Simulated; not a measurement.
## Cost against accuracy in the optics of Si (model structure)

Aim: to see which settings the spectrum of Si (model structure) depends on, and what each costs. The cell was made here by substitution or stacking, whether or not such a phase is known.

Method: DFT, PBE, plane-wave PAW, default files, scalar-relativistic, independent-particle optical response without local fields.

Report form: the programs' logs are mostly left out.

### Step 1. The structure

The cell holds 2 atoms: 2 Si. Its edges and angles: a = 3.494 Å, b = 3.494 Å, c = 23.896 Å, α = 90.0°, β = 90.0°, γ = 60.0°. All C replaced by Si in a single layer of C. Vacuum lies along c. The height across the vacuum is the one that the program set for its solve, not the one typed.

### Step 2. Relaxation

Spectra hang on bond lengths, so the cell is first brought to its minimum.

This step: DFT, PBE, plane-wave PAW, default files, scalar-relativistic, relaxation.

input.yaml

```yaml
crystal:
  lattice:
    - [3.49375, 0.0, 0.0]
    - [1.746875, 3.02567626, 0.0]
    - [0.0, 0.0, 16.03395]
  atoms:
    - { symbol: Si, position: [0.0, 0.0, 0.49850251] }
    - { symbol: Si, position: [0.66666667, 0.66666667, 0.50149749] }
  periodic: [true, true, false]
kpoints:
  mp_grid: { grid: [9, 9, 1] }
scf:
  occupations: { method: fermi_dirac, width: 0.05 }
hamiltonian:
  xc: pbe
  pseudopotentials: { kind: paw }
output:
  forces: true
  stress: true
relax:
  f_tol: 0.02
  max_steps: 50
  cell: {}
```

Launch:

```
$ dft run input.yaml --threads 4 --pin off --max-ram 8192MiB --backend cpu --events-out ev --progress --plain --runs-dir out
```

Wall time 4.4 s (4 threads of Arm Neoverse V2, shared host); peak memory 0.46 GiB.

With the open boundary the program solves in a cell lengthened to 23.9 Å along the normal; volumes below are of that cell.

The steps of the relaxation:

```csv
step,energy less that of the first step (eV),largest force component (eV/Å),volume (Å³)
1,0.0000,0.2731,252.60
2,-1.0687,0.2028,277.86
3,-1.4632,0.1608,301.27
4,-1.5330,0.1471,307.96
5,-1.4125,0.9788,313.46
6,-1.5429,0.0009,308.39
7,-1.5430,0.0004,309.14
8*,-1.5484,0.0005,309.14
9,-1.5484,0.0000,309.65
10*,-1.5484,0.0000,309.65
```

Relaxation steps marked * repeat the geometry before them on a plane-wave basis chosen anew for their cell, so energy and pressure can jump there. Relaxation step 5 was tried and not accepted.

Forces are held to the 12 operations that the run works with; a distortion that breaks them can't arise in this run.

```csv
cell as run,before,after,change
a (Å),3.494,3.868,+10.7 %
b (Å),3.494,3.868,+10.7 %
```

The atoms that moved most (Å, along periodic axes as changes of fractional coordinates times the final cell, across vacuum about the mean position):

```csv
atom,dx,dy,dz,length
Si1,0.000,0.000,-0.202,0.202
Si2,0.000,0.000,0.202,0.202
```

Final coordinates:

```xyz
2
Lattice="3.8682 0.0000 0.0000 1.9341 3.3499 0.0000 0.0000 0.0000 23.8960" Properties=species:S:1:pos:R:3
Si    0.0000    0.0000    7.7905
Si    3.8682    2.2333    8.2434
```

### Step 3. Spectrum

With the density converged, the vertical transitions are summed over the zone.

This step: DFT, PBE, plane-wave PAW, default files, scalar-relativistic, independent-particle optical response without local fields.

input.yaml

```yaml
crystal:
  lattice:
    - [3.868177995, 0.0, 0.0]
    - [1.9340889975, 3.34994041, 0.0]
    - [0.0, 0.0, 15.45]
  atoms:
    - { symbol: Si, position: [0.0, 0.0, 0.4853421531] }
    - { symbol: Si, position: [0.6666666667, 0.6666666667, 0.5146578469] }
kpoints:
  mp_grid: { grid: [11, 11, 1] }
scf:
  occupations: { method: fermi_dirac, width: 0.1 }
hamiltonian:
  xc: pbe
  pseudopotentials: { kind: paw }
output:
  optics:
    e_range: [0, 12]
    de: 0.05
    sigma: 0.05
    drude_damping: 0.1
    nscf_kmesh: { grid: [18, 18, 1] }
    bands: { spectra_wanted_up_to: 12 }
```

Run time: 12 s. Hardware: 4 threads; peak memory 1.1 GiB.

Read-outs, printed or worked out from the files:

| Item | Value |
| --- | --- |
| strongest absorbance peak | 3.834 eV |
| peak absorbance | 31.16 % |
| bands summed | 41 |
| spectra valid up to | 19.41 eV |
| program's estimate of the k-sum error in Im epsilon | 0.11 % |
| electrons in the f-sum | 7.083 |

The absorbance of the free sheet, E ∥ x or y has structure finer than the step of the table below, so its rows give means over 0.5 eV, whole bins alone (the curve runs from 0.3 to 12 eV). Peaks (eV: height): 1.65: 11.4, 3.85: 30.9.

Table of absorbance of the free sheet, E ∥ x or y by photon energy; means over each step:

```csv
photon energy (eV),"absorbance of the free sheet, E ∥ x or y (%)"
1.0,3.45
1.5,7.36
2.0,3.77
2.5,1.54
3.0,1.50
3.5,8.34
4.0,21.3
4.5,12.6
5.0,8.18
5.5,5.76
6.0,4.40
6.5,3.87
7.0,2.58
7.5,2.10
8.0,1.70
8.5,1.41
9.0,1.12
9.5,1.09
10.0,1.04
10.5,0.851
11.0,0.700
11.5,0.824
```

### Step 4. Cutoff, 300 eV

The plane-wave cutoff bounds the basis of the wave functions.

Edit input.yaml of step 3 so:

```diff
@@ -15,2 +15,4 @@
   pseudopotentials: { kind: paw }
+basis:
+  ecutwfc: 300
 output:
```

Wall time 9 s (4 threads); peak memory 0.94 GiB.

Read-outs, printed or worked out from the files:

```
strongest absorbance peak                           : 3.832 eV
peak absorbance                                     : 31.14 %
spectra valid up to                                 : 19.40 eV
program's estimate of the k-sum error in Im epsilon : 0.12 %
electrons in the f-sum                              : 7.095
```

The absorbance of the free sheet has structure finer than the step of the table below, so its rows give means over 0.25 eV, whole bins alone (the curve runs from 0.3 to 12 eV). Peaks (eV: height): base run 1.650: 11.4, 3.850: 30.9; cutoff, 300 eV 1.650: 11.4, 3.850: 30.8.

The runs together. Absorbance of the free sheet against photon energy; means over each step:

```csv
photon energy (eV),base run (%),"cutoff, 300 eV (%)"
0.50,2.25,2.25
0.75,2.75,2.75
1.00,3.39,3.40
1.25,4.54,4.54
1.50,7.43,7.43
1.75,7.67,7.69
2.00,3.50,3.51
2.25,2.16,2.17
2.50,1.51,1.52
2.75,1.11,1.11
3.00,1.04,1.07
3.25,3.22,3.25
3.50,6.22,6.30
3.75,23.2,23.3
4.00,20.6,20.5
4.25,15.2,15.2
4.50,12.3,12.3
4.75,9.98,9.98
5.00,8.09,8.09
5.25,6.72,6.72
5.50,5.75,5.75
5.75,4.94,4.95
6.00,4.37,4.37
6.25,4.20,4.21
6.50,4.02,4.02
6.75,3.00,3.00
7.00,2.54,2.54
7.25,2.31,2.32
7.50,2.12,2.12
7.75,1.82,1.82
8.00,1.71,1.71
8.25,1.59,1.59
8.50,1.42,1.42
8.75,1.21,1.21
9.00,1.09,1.10
9.25,1.12,1.12
9.50,1.06,1.06
9.75,1.13,1.13
10.00,1.03,1.03
10.25,0.988,0.986
10.50,0.847,0.847
10.75,0.696,0.700
11.00,0.690,0.690
11.25,0.777,0.777
11.50,0.789,0.789
11.75,0.867,0.869
```

The strongest peak stays at 3.83 eV, in 73 % of the base run's time.

### Step 5. Coarser mesh, 9×9×1

The spectrum is a sum over the zone, so the mesh is the first thing to converge.

Edit input.yaml of step 4 so:

```diff
@@ -15,4 +15,2 @@
   pseudopotentials: { kind: paw }
-basis:
-  ecutwfc: 300
 output:
@@ -23,3 +21,3 @@
     drude_damping: 0.1
-    nscf_kmesh: { grid: [18, 18, 1] }
+    nscf_kmesh: { grid: [9, 9, 1] }
     bands: { spectra_wanted_up_to: 12 }
```

Run time: 4.9 s. Hardware: 4 threads; peak memory 0.89 GiB; 18 s of CPU time.

Read-outs, printed or worked out from the files:

* strongest absorbance peak: 3.834 eV
* peak absorbance: 31.16 %
* spectra valid up to: 19.43 eV
* program's estimate of the k-sum error in Im epsilon: 0.43 %
* electrons in the f-sum: 7.082

The absorbance of the free sheet has structure finer than the step of the table below, so its rows give means over 0.25 eV, whole bins alone (the curve runs from 0.3 to 12 eV). Peaks (eV: height): base run 1.650: 11.4, 3.850: 30.9; coarser mesh, 9×9×1 1.650: 11.4, 3.850: 30.9.

The runs together. Absorbance of the free sheet against photon energy; means over each step:

```csv
photon energy (eV),base run (%),"coarser mesh, 9×9×1 (%)"
0.50,2.25,2.23
0.75,2.75,2.74
1.00,3.39,3.39
1.25,4.54,4.53
1.50,7.43,7.43
1.75,7.67,7.67
2.00,3.50,3.50
2.25,2.16,2.17
2.50,1.51,1.51
2.75,1.11,1.11
3.00,1.04,1.04
3.25,3.22,3.22
3.50,6.22,6.22
3.75,23.2,23.2
4.00,20.6,20.6
4.25,15.2,15.2
4.50,12.3,12.3
4.75,9.98,9.98
5.00,8.09,8.10
5.25,6.72,6.72
5.50,5.75,5.75
5.75,4.94,4.94
6.00,4.37,4.37
6.25,4.20,4.20
6.50,4.02,4.03
6.75,3.00,3.00
7.00,2.54,2.54
7.25,2.31,2.31
7.50,2.12,2.12
7.75,1.82,1.82
8.00,1.71,1.70
8.25,1.59,1.59
8.50,1.42,1.43
8.75,1.21,1.21
9.00,1.09,1.09
9.25,1.12,1.12
9.50,1.06,1.06
9.75,1.13,1.13
10.00,1.03,1.03
10.25,0.988,0.988
10.50,0.847,0.847
10.75,0.696,0.697
11.00,0.690,0.690
11.25,0.777,0.778
11.50,0.789,0.789
11.75,0.867,0.866
```

The strongest peak stays at 3.83 eV, in 40 % of the base run's time.

### Step 6. One more variant

In this try the input is made faulty on purpose, to show what that does.

Edit input.yaml of step 5 so:

```diff
@@ -12,2 +12,3 @@
   occupations: { method: fermi_dirac, width: 0.1 }
+  max_iter: 60
 hamiltonian:
@@ -21,3 +22,4 @@
     drude_damping: 0.1
-    nscf_kmesh: { grid: [9, 9, 1] }
+    nscf_kmesh: { grid: [18, 18, 1] }
     bands: { spectra_wanted_up_to: 12 }
+    scheme: voigt
```

It took 0.02 s on 4 threads; peak memory 0.023 GiB.

The run ended with an error.

The program's message: “Error: YAML parse error: error: line 25 column 5: unknown variant `voigt`, expected one of fermi_dirac, gaussian, methfessel_paxton”

The change that led to it: output.optics.scheme = "voigt".

The base run's input doesn't have this fault.

### Step 7. Functional PBEsol

The cell stays as it is, so only the potential changes with the functional.

This step: DFT, PBEsol, plane-wave PAW, default files, scalar-relativistic, independent-particle optical response without local fields.

Edit input.yaml of step 6 so:

```diff
@@ -12,5 +12,4 @@
   occupations: { method: fermi_dirac, width: 0.1 }
-  max_iter: 60
 hamiltonian:
-  xc: pbe
+  xc: pbesol
   pseudopotentials: { kind: paw }
@@ -24,2 +23 @@
     bands: { spectra_wanted_up_to: 12 }
-    scheme: voigt
```

Wall time 12 s (4 threads); peak memory 1.1 GiB.

Numbers from this step:

```
strongest absorbance peak                           : 3.780 eV
peak absorbance                                     : 30.74 %
spectra valid up to                                 : 19.46 eV
program's estimate of the k-sum error in Im epsilon : 0.11 %
electrons in the f-sum                              : 7.083
```

The absorbance of the free sheet has structure finer than the step of the table below, so its rows give means over 0.5 eV, whole bins alone (the curve runs from 0.3 to 12 eV). Peaks (eV: height): base run 1.65: 11.4, 3.85: 30.9; functional PBEsol 1.65: 11.4, 3.80: 30.3.

The runs together. Absorbance of the free sheet against photon energy; means over each step:

```csv
photon energy (eV),base run (%),functional PBEsol (%)
1.0,3.45,3.50
1.5,7.36,7.52
2.0,3.77,3.69
2.5,1.54,1.53
3.0,1.50,1.68
3.5,8.34,11.7
4.0,21.3,19.9
4.5,12.6,11.8
5.0,8.18,7.79
5.5,5.76,5.53
6.0,4.40,4.23
6.5,3.87,3.74
7.0,2.58,2.49
7.5,2.10,2.03
8.0,1.70,1.64
8.5,1.41,1.37
9.0,1.12,1.09
9.5,1.09,1.06
10.0,1.04,1.02
10.5,0.851,0.842
11.0,0.700,0.682
11.5,0.824,0.776
```

The strongest peak goes from 3.83 to 3.78 eV, at about the same cost.

### Step 8. Line width, 0.03 eV

The broadening is typed; it stands in for lifetimes and for the finite mesh, and it sets peak heights.

This step: DFT, PBE, plane-wave PAW, default files, scalar-relativistic, independent-particle optical response without local fields.

Edit input.yaml of step 7 so:

```diff
@@ -13,3 +13,3 @@
 hamiltonian:
-  xc: pbesol
+  xc: pbe
   pseudopotentials: { kind: paw }
@@ -19,3 +19,3 @@
     de: 0.05
-    sigma: 0.05
+    sigma: 0.03
     drude_damping: 0.1
```

It took 12 s on 4 threads; peak memory 1 GiB.

Read-outs, printed or worked out from the files:

* strongest absorbance peak: 3.838 eV
* peak absorbance: 32.56 %
* spectra valid up to: 19.47 eV
* program's estimate of the k-sum error in Im epsilon: 0.18 %

The absorbance of the free sheet has structure finer than the step of the table below, so its rows give means over 0.25 eV, whole bins alone (the curve runs from 0.3 to 12 eV). Peaks (eV: height): base run 1.650: 11.4, 3.850: 30.9; line width, 0.03 eV 1.650: 12.5, 3.850: 32.3.

The runs together. Absorbance of the free sheet against photon energy; means over each step:

```csv
photon energy (eV),base run (%),"line width, 0.03 eV (%)"
0.50,2.25,2.25
0.75,2.75,2.74
1.00,3.39,3.39
1.25,4.54,4.53
1.50,7.43,7.42
1.75,7.67,7.70
2.00,3.50,3.48
2.25,2.16,2.16
2.50,1.51,1.51
2.75,1.11,1.11
3.00,1.04,0.999
3.25,3.22,3.24
3.50,6.22,6.10
3.75,23.2,23.3
4.00,20.6,20.5
4.25,15.2,15.2
4.50,12.3,12.3
4.75,9.98,9.98
5.00,8.09,8.08
5.25,6.72,6.72
5.50,5.75,5.75
5.75,4.94,4.94
6.00,4.37,4.37
6.25,4.20,4.19
6.50,4.02,4.04
6.75,3.00,2.99
7.00,2.54,2.54
7.25,2.31,2.31
7.50,2.12,2.12
7.75,1.82,1.82
8.00,1.71,1.71
8.25,1.59,1.59
8.50,1.42,1.42
8.75,1.21,1.21
9.00,1.09,1.09
9.25,1.12,1.12
9.50,1.06,1.06
9.75,1.13,1.13
10.00,1.03,1.03
10.25,0.988,0.990
10.50,0.847,0.846
10.75,0.696,0.696
11.00,0.690,0.689
11.25,0.777,0.778
11.50,0.789,0.785
11.75,0.867,0.871
```

The strongest peak hardly moves (3.834 to 3.838 eV), at about the same cost.

### Step 9. Runs side by side

Missteps, static runs and runs along another axis are left out of this table.

Times are for 4 threads of Arm Neoverse V2, shared host. Results by setting:

```csv
no.,run,strongest absorbance peak (eV),time,memory (GiB)
1,spectrum,3.834,12 s,1.1
2,"cutoff, 300 eV",3.832,9 s,0.94
3,"coarser mesh, 9×9×1",3.834,4.9 s,0.89
4,functional PBEsol,3.780,12 s,1.1
5,"line width, 0.03 eV",3.838,12 s,1.0
```

### Step 10. Results

| Item | Value |
| --- | --- |
| strongest absorbance peak | 3.83 eV |
| peak absorbance | 31.2 % |

**Reading.** In the base run the highest peak of the absorbance, the carriers’ rise at the lowest energies apart, is 31.2 % of normally incident light, at 3.83 eV (E ∥ x, up to 12 eV). The carriers' damping of 0.1 eV is typed, not computed; it shapes the response at the lowest energies. In the base run the cell is 15.4 Å high, and the in-plane polarisability is (ε − 1) times that height over 4π; a run in another cell uses its own height. The bands touch at points that the ground state's mesh misses, so this is a semimetal, and its carriers come from the smearing. The Fermi-Dirac width of 0.1 eV acts as an electron temperature of 1200 K in the carriers' term.

[Logs are printed without paths, hosts, clocks, repeated set-up lines and the standing remarks that a program may print on its own settings, such as how far it seeks lower states.]

[Hosts, paths, dates, database ids (printed as entryN), source tags and the programs' standing remarks are cut or masked in the printed files.]
